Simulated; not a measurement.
# Ga_Si in SiO2 (P3_121), charge −1, part 2 of 2

How does the lattice of SiO2 (P3_121) respond to Ga_Si at charge −1, and which states lie at the filling edge? The model is a cell of 72 host atoms with 1 Si taken out and 1 Ga put in.

Plane-wave PAW DFT, r2SCAN; relaxation and single points of a defect supercell at fixed charge in a uniform background.

So far: The structure; Relaxation, r2SCAN.

### 3. Single point on the relaxed structure

Level of this step: plane-wave PAW DFT, r2SCAN; single point of a charged defect supercell on the structure relaxed with r2SCAN; PAW set soft_1.

Defect states can disperse in a cell of this size, so the energy is taken again at a 2×2×2 shifted mesh, on the relaxed structure. This run also reports how far each state near the gap is spread.

The sampling is now a 2×2×2 shifted mesh.

File qm1.point/input.yaml:

```yaml
crystal:
  checkpoint: "../qm1.relax.run"
  host: checkpoint
total_charge: -1
basis:
  ecutwfc: 500
  xc_grid: 2
hamiltonian:
  xc: r2scan
  pseudopotentials: { kind: paw, paw: { folder: soft_1 } }
kpoints:
  mp_grid: { grid: [2, 2, 2], shift: [0.5, 0.5, 0.5] }
scf:
  occupations: { method: fermi_dirac, width: 0.01 }
  max_iter: 80
output:
  forces: true
  eigenvalues: true
  charged_corrections:
    epsilon: [2.49, 2.49, 2.52]
    static_epsilon: [4.64, 4.64, 4.86]
    defect_position: [0.265514, 0.265514, 0.5]
  eigenstates: { localisation: true }
  populations: true
  band_densities: [{ bands: [v1, v1] }, { bands: [c1, c1] }]
  write_density: true
  write_potential: true
  volumetric_format: npy
  elf: true
checkpoint:
  read: "../qm1.relax.run"
  write: "../qm1.point.run"
  compress: false
  write_wavefunctions: false
  write_every: 100000
```

Launch:

```bash
$ dft run input.yaml --threads 8 --pin off --max-ram 22609MiB --backend cpu --events-out ev --progress --plain --runs-dir out
```

Numbers of over 12 decimals in the logs are rounded to 6 here.

Log:

```text
[...]
crystal.checkpoint: the structure is that of <dir>, a `relax` run, at its step 6: its result, under r2scan at a charge of -1 e; 72 atoms read, 0 with a starting moment; crystal.structure_sha256 for this input is
[...]
Crystal: 72 atoms, lattice volume = 908.797 Å³
Basis set: ecut = 500 eV, 23025 PW (Γ), exchange–correlation on 144×144×160 points (8 copies of the dense FFT grid, shifted against one another)
Bands: 269, of which v1, the nominal top of the filled ones, is band 197 counted from 1 (196 counted from 0)
Symmetry: 1 space group operations
[...]
k-points: 4 of 8 (time reversal used)
[...]
Stability of the state it starts from, as read at its close in the unpolarized treatment: not read negative (Ritz values of 1 − χ₀K, real part plus size of imaginary part, from 0.95 to 1.3, by its mixing steps under no symmetry)
[...]
SCF iter   4: F=-45864.957664 eV  HF=-45864.957664 eV  |F-HF|=9.63e-9  |Δ(HF+E_count)|=   5.12e-8  Δρ=1.90e-6  dr2=3.20e-8  dr2_τ=1.40e-9  ethr=2.54e-11  ⟨swp⟩=11.2  Hψ=8529  notcnv=0
SCF 1 converged in 4 iterations: F = -45864.957664 eV  dr2 = 3.20e-8
[...]
SCF converged after 4 iterations
Free energy (F): -45864.957664 eV
[...]
Internal energy: -45864.957664 eV  (E = F + TS)
E sigma→0 (E₀):  -45864.957664 eV
Fermi energy:    5.791171 eV
[...]
--- Forces (eV/Å), atoms counted from 1 ---
  atom   1  Si    -0.00345307    -0.00124526    -0.00504129
  atom   2  Si    -0.00472237    -0.00249760     0.00148916
  [... 1 atom left out ...]
  atom   4  O      0.01024365    -0.00085659     0.00467307
  [... 4 atoms left out ...]
  atom   9  O      0.00499504    -0.00027137    -0.00459003
  atom  10  Ga    -0.00288498    -0.00492462     0.00164508
  [... 1 atom left out ...]
  atom  12  Si    -0.00203599    -0.00463795     0.00071006
  [... 1 atom left out ...]
  atom  14  O     -0.00199077     0.00117515     0.00185138
  [... 1 atom left out ...]
  atom  16  O     -0.00590806     0.00403471    -0.00599809
  [... 13 atoms left out ...]
  atom  30  Si     0.00145258    -0.00557559    -0.00107683
  [... 1 atom left out ...]
  atom  32  O      0.00232460    -0.00371672     0.00130686
  [... 5 atoms left out ...]
  atom  38  Si    -0.00412445    -0.00185013     0.00470508
  [... 34 atoms left out ...]
  max |Σ_I F_I| component: 1.21e-3 eV/Å
[...]
F Makov-Payne    = n/a  (the rows are of the electrons' constant alone; dft place-levels tells what screens the charge)
[...]
--- Band table (eV) ---
[...]
[... further k-points left out ...]
--- Löwdin populations: 72 sites ---
  site symbol       q [e]
     0     Si      2.2037
     1     Si      2.2324
  [... 1 atom left out ...]
     3      O      6.8083
  [... 4 atoms left out ...]
     8      O      6.8081
     9     Ga     11.7973
  [... 1 atom left out ...]
    11     Si      2.2324
  [... 1 atom left out ...]
    13      O      6.8081
  [... 1 atom left out ...]
    15      O      6.8084
  [... 13 atoms left out ...]
    29     Si      2.2326
  [... 1 atom left out ...]
    31      O      6.7948
  [... 5 atoms left out ...]
    37     Si      2.2326
  [... 34 atoms left out ...]
  spilling = 0.013075 (of n_electrons = 394.000000)
--- Band densities, each state counted as filled ---
  window                                       electrons  max residual (eV)  cut levels
  bands: [v1, v1]                               2.000000             1.0e-9           0
  bands: [c1, c1]                               2.000000             7.5e-5           0
```

Wall time 92 s (8 threads of Arm Neoverse V2, shared host); peak memory 5.6 GiB; 8.9 min of CPU time.

Reading the cycles: dr2 is the Hartree energy of the density residual (eV), the measure of convergence; HF is the Harris–Foulkes estimate of the energy, which meets the free energy F at convergence.

Under r2SCAN at a 2×2×2 shifted mesh the largest force component on this structure is 0.01 eV/Å.

From eigenstates.tsv, first k-point; energies on the run's zero. The participation number counts the atoms that a state is spread over, of 72; bands count from 0.

| spin | band | energy (eV) | occupation | participation | largest share on | share |
| --- | --- | --- | --- | --- | --- | --- |
| both | 191 | 2.028 | 2.00 | 12.1 | O9 | 0.20 |
| both | 192 | 2.048 | 2.00 | 16.0 | O16 | 0.12 |
| both | 193 | 2.349 | 2.00 | 8.5 | O4 | 0.18 |
| both | 194 | 2.442 | 2.00 | 7.2 | O14 | 0.26 |
| both | 195 | 2.481 | 2.00 | 8.1 | O9 | 0.20 |
| both | 196 | 2.585 | 2.00 | 6.7 | O16 | 0.23 |
| both | 197 | 9.422 | 0.00 | 66.3 | Ga10 | 0.03 |
| both | 198 | 10.087 | 0.00 | 45.8 | Ga10 | 0.06 |
| both | 199 | 10.202 | 0.00 | 55.8 | O49 | 0.03 |
| both | 200 | 10.343 | 0.00 | 63.8 | O5 | 0.03 |
| both | 201 | 10.812 | 0.00 | 50.9 | Ga10 | 0.05 |

Under r2SCAN at the first k-point of a 2×2×2 shifted mesh, the highest filled state is spread over 7 of 72 atoms, and the lowest empty one, 6.84 eV above it, is spread over 66 of 72 atoms.

Valence electrons by atom (Löwdin), nearest atoms first, with the excess over far atoms of the same element, which can also hold differences between inequivalent host sites (the log counts sites from 0):

| atom | distance from the centre (Å) | electrons | excess |
| --- | --- | --- | --- |
| Ga10 | 0.11 | 11.797 | - |
| O16 | 1.75 | 6.808 | 0.013 |
| O4 | 1.76 | 6.808 | 0.012 |
| O14 | 1.87 | 6.808 | 0.012 |
| O9 | 1.87 | 6.808 | 0.012 |
| Si12 | 3.04 | 2.232 | 0.027 |
| Si2 | 3.04 | 2.232 | 0.027 |
| Si30 | 3.14 | 2.233 | 0.027 |

Smooth density of the highest filled band in the ac plane at fractional y = 0.266, through the centre, with atoms of Si and O and Ga within 0.45 Å of it.

Ten steps, logarithmic in the rise over the least value, from '0' (0.00 Å⁻³) to '9' (0.30 Å⁻³), each cell a mean:
```
0000000000000000000000000000
0000000000010000000000000000
0000010000000000001100000000
0000000000000000000000000000
0000000000000000000000000000
0000000000000000000000000000
0000001221100000000000000000
0000002343200000000000000000
0000002343200000000000000000
0000000232100000000000000000
0000000010012321000000000000
0000001320036753100000000122
1000000210149974100100000354
1000122101346763012100002343
0013787410344210011121001110
0036897510122200000231000000
0025675310001000000111000000
1101332100000000000000000000
0110000000000001100000000000
0000000000000001100000000000
0000000000000000000000000000
0000000000000000000000000000
0000000000000000000000000000
0000000000000000000000000000
```
Columns run along a (9.8 Å), rows up along c (10.8 Å). Atoms in or near the plane, at fractional coordinates: Si at (0.27, 0.00), Si at (0.00, 0.33), O at (0.46, 0.45), Ga at (0.28, 0.50), Si at (0.00, 0.83), O at (0.43, 0.94), Si at (0.77, 0.00), Si at (0.51, 0.33), O at (0.94, 0.44), Si at (0.77, 0.49), Si at (0.50, 0.83), O at (0.93, 0.94).

Smooth density of the lowest empty band in the ac plane at fractional y = 0.266, through the centre, with atoms of Si and O and Ga within 0.45 Å of it.

Ten even steps from '_' (-1.85 × 1e-2 Å⁻³) to '@' (2.53 × 1e-2 Å⁻³), each cell a mean:
```
======================****========================**++==
========++==========++%%##======================++%%##==
========**++==========++============++++==========++++==
========================================================
======================++++========================++++==
====================++++======================++++++====
========================================================
========================================================
========================================================
======++++++====++++++==================================
====++++++****++++**++==================================
====++++++**++__..++==================++================
========++++++::--++==**@@++======================****++
==============++++++==##@@**======================##%%++
========++**========================++++================
========++++============================================
======================++++==============================
========================================================
========================================================
========================================================
========================================================
========================================================
======++++++======================++++++======++========
========++++========================++++================
```
Columns run along a (9.8 Å), rows up along c (10.8 Å). Atoms in or near the plane, at fractional coordinates: Si at (0.27, 0.00), Si at (0.00, 0.33), O at (0.46, 0.45), Ga at (0.28, 0.50), Si at (0.00, 0.83), O at (0.43, 0.94), Si at (0.77, 0.00), Si at (0.51, 0.33), O at (0.94, 0.44), Si at (0.77, 0.49), Si at (0.50, 0.83), O at (0.93, 0.94).

ELF in the ac plane at fractional y = 0.266, through the centre, with atoms of Si and O and Ga within 0.45 Å of it. It is the smooth field of the valence electrons, not physical close to the nuclei.

Ten even steps from '0' (0.01) to '9' (0.83), each cell a mean:
```
5125775228999951146742289999
6258999428978962589994389779
4279999515899942799995158999
2258998401566411589984015664
2223554100011233234541000111
6752000000002588620000000024
7863000110003699841000000025
6641003442002588630001100014
3310013553100244200012320001
0000012222000000000012331000
1000011111124420000112212233
6100110001379983001112237899
8202321001598994124542269889
8236774212798994258996279779
6269998511589972489997237999
2159999610245421389997103564
3225787400011133235774000111
8742122000001478621110000025
8862000000002589841000000036
8752000121001588730001100026
4420001343100245300012320002
0000012343100000000123431000
0000111222122200000112211222
3001221223788730011112237887
```
Columns run along a (9.8 Å), rows up along c (10.8 Å). Atoms in or near the plane, at fractional coordinates: Si at (0.27, 0.00), Si at (0.00, 0.33), O at (0.46, 0.45), Ga at (0.28, 0.50), Si at (0.00, 0.83), O at (0.43, 0.94), Si at (0.77, 0.00), Si at (0.51, 0.33), O at (0.94, 0.44), Si at (0.77, 0.49), Si at (0.50, 0.83), O at (0.93, 0.94).

From the caveats of place-levels on the r2SCAN run of this state at a 2×2×2 shifted mesh, each cut to its opening words:

- charge −1: it parts from the run at its places by a charge that spreads by about 2.4 Å along one vector (1.9 Å or more is wide), by its potential at epsilon [2.49, 2.49, [...]
- charge −1: its alignment with the host at atomic sites is doubtful: the mean over the far sites moves by -0.0503 eV from their farther parts to their nearer, more than [...]
- charge −1: its displacements don't fall off away from the defect: farther atoms stand 0.046 Å off the host's places

### 4. Results

```json
{
  "charge": "−1",
  "total moment": "none, the run has no spin polarisation",
  "energy gained in the first finished relaxation of this state as set up": "5.71 eV, from the randomly displaced start",
  "largest displacement from the ideal sites": "0.31 Å",
  "neighbours of Ga10": "O 1.80, O 1.80, O 1.81, O 1.81, Si 3.09, Si 3.09, Si 3.11, Si 3.11 Å",
  "move of Ga10 off its site": "0.10 Å",
  "highest filled state at the first k-point": "spread over 7 of 72 atoms",
  "lowest empty state at the first k-point": "6.84 eV above it, spread over 66 of 72 atoms"
}
```

What this shows: At charge −1 the cell relaxes by 5.71 eV from its start (a figure that depends in part on that start) in its first finished relaxation; after the last one (r2SCAN) atoms stand up to 0.31 Å from the ideal sites; at the first k-point the highest filled state is spread over 7 of 72 atoms and the lowest empty one lies 6.84 eV above it. place-levels (r2SCAN) holds charge −1 at 0 μB, and puts (0/−1) at 0.78 eV above the valence top, with a gap of 6.60 eV. The energy fell by 5.712 eV from the randomly displaced start; against the sites as typed, O14 ends farthest off, by 0.31 Å, once the mean shift is taken out. Against a neutral run at the same places, place-levels reads the difference in charge as wide (2.35 Å where it is widest against the cell, wide from 1.88 Å); the carrier so read can be that of either run. Keep in mind: r2SCAN makes the gap too small and tends to spread out bound carriers.

[Logs are printed without paths, hosts, clocks, repeated set-up lines and the standing remarks that a program may print on its own settings, such as how far it seeks lower states.]

[Hosts, paths, dates, database ids (printed as entryN), source tags and the programs' standing remarks are cut or masked in the printed files.]

[A defect's name tells the site on which it was built; relaxed atoms can leave that site.]

[For some hosts the program warned that the k-mesh of the response run may be too coarse for force constants and the static dielectric constant; such warnings are not shown here.]
